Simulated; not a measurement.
# Mn3GeC: which magnetic order is lowest

Does Mn3GeC prefer parallel or opposed moments?

Program: an electronic-structure code. Level of theory: LDA; plane-wave spin-polarised DFT, collinear, default PAW files, self-consistent single point. Results are calculated unless marked as measured.

### Step 1. The structure

Symmetry: Pm-3m, No. 221, cubic system. Conventional cell: a = 3.793 Å, b = 3.793 Å, c = 3.793 Å, α = 90.00°, β = 90.00°, γ = 90.00°. Mn has 2 C at 1.90 Å and 8 Mn at 2.68 Å and 4 Ge at 2.68 Å nearest. Nearest to Ge lie 12 Mn at 2.68 Å. Nearest to C lie 6 Mn at 1.90 Å. Farther neighbours are not listed.

### Step 2. Start 1: ferro +++

The first start has every moment pointing the same way.

The input, input.yaml:

```yaml
crystal:
  lattice:
    - [3.793362, 0.0, 0.0]
    - [0.0, 3.793362, 0.0]
    - [0.0, 0.0, 3.793362]
  atoms:
    - { symbol: Mn, position: [0.5, 0.0, 0.5], spin: 3.5 }
    - { symbol: Mn, position: [0.0, 0.5, 0.5], spin: 3.5 }
    - { symbol: Mn, position: [0.5, 0.5, 0.0], spin: 3.5 }
    - { symbol: Ge, position: [0.0, 0.0, 0.0] }
    - { symbol: C, position: [0.5, 0.5, 0.5] }
magnetization:
  spin_polarized: true
kpoints:
  mp_grid: { grid: [12, 12, 12] }
hamiltonian:
  xc: lda
scf:
  occupations: { method: fermi_dirac, width: 0.1 }
  lower_state_search: "off"
checkpoint:
  write: ground.run
  compress: false
  write_wavefunctions: false
  write_every: 100000
```

Run with:

```sh
$ dft run input.yaml --threads 4 --pin off --max-ram 8192MiB --backend cpu --events-out ev --progress --plain --runs-dir out
```

Then come: start 2: ferri ++−; run 3 (antiferro q=(0,1/2,1/2) +−+−+−); run 4 (antiferro q=(0,0,1/2) +−−++−); order 5, typed as antiferro q=(1/2,1/2,1/2) +−+−+−; energies of the orders; do the couplings give these energies?. Settings of the main run: cutoff 420 eV, 12×12×12 k-mesh, Fermi-Dirac occupations, smearing width 0.1 eV, search for lower states off, start orbitals atoms, PAW set soft 2.

**Question.** What will these runs give for the largest site moment in that state and net moment a cell in that state?

The site moments add up to 2.44 μB, near the cell's 2.85 μB; the rest lies between the atoms. Symmetry leaves 3 kinds of site among the 5 atoms, and equivalent atoms carry values of equal size. Of the runs that finished, the ferromagnetic state from the start «ferro +++» lies lowest, with moments up to 0.863 μB, 11 meV a magnetic atom below the next, an antiferromagnetic state.

```
lowest state found                : ferromagnetic (started as ferro +++)
largest site moment in that state : 0.863 μB
net moment a cell in that state   : 2.85 μB
next state                        : antiferromagnetic, 11.2 meV a magnetic atom higher
```

1 of 5 starts lost or turned typed moments, so their energies belong to the state reached, not the one typed. A coupling run on the lowest state with moments reads a negative rotation (-2.7 meV a cell at q = (0.29, -0.50, -0.50) of its cell, a point of a coarse mesh), so another order, collinear or not, may lie lower; for orders in the ranking the self-consistent energies outweigh this reading. The couplings rank the orders otherwise than the self-consistent runs; why was not tested. These are free energies at a smearing of 0.1 eV; extrapolated to zero width the step to the next state is 14.9 meV a magnetic atom.

Measured cost of this study's runs, whether or not they are used above (LDA, spin-polarised, Mn3GeC, cutoff 420 eV), all on 4 threads of Intel Xeon 6975P-C (Granite Rapids), shared host:

| run | atoms | k-mesh | runs | wall time |
| --- | --- | --- | --- | --- |
| SCF | 5 | 12×12×12 | 2 | 4.9 to 92 s each |
| SCF | 10 | 12×6×12 | 1 | 44 s |
| SCF | 10 | 12×12×6 | 1 | 41 s |
| SCF | 10 | 6×12×12 | 1 | 7.9 s |
| SCF, exchange couplings and bands, from a saved state | 5 | 12×12×12 | 1 | 21 min |

Each time is that of one step. Some steps read the files of earlier runs, which need not all be listed here.

[Logs and program files are shortened in this print: banners, set-up blocks, solver, clock and traceback lines can be left out without a mark of their own.]

[Logs are printed without paths, hosts, clocks, repeated set-up lines and the standing remarks that a program may print on its own settings, such as how far it seeks lower states.]

[Hosts, paths, dates, database ids (printed as entryN), source tags and the programs' standing remarks are cut or masked in the printed files.]

[Where a cell is said to come from a database of computed structures, the database is the Materials Project.]
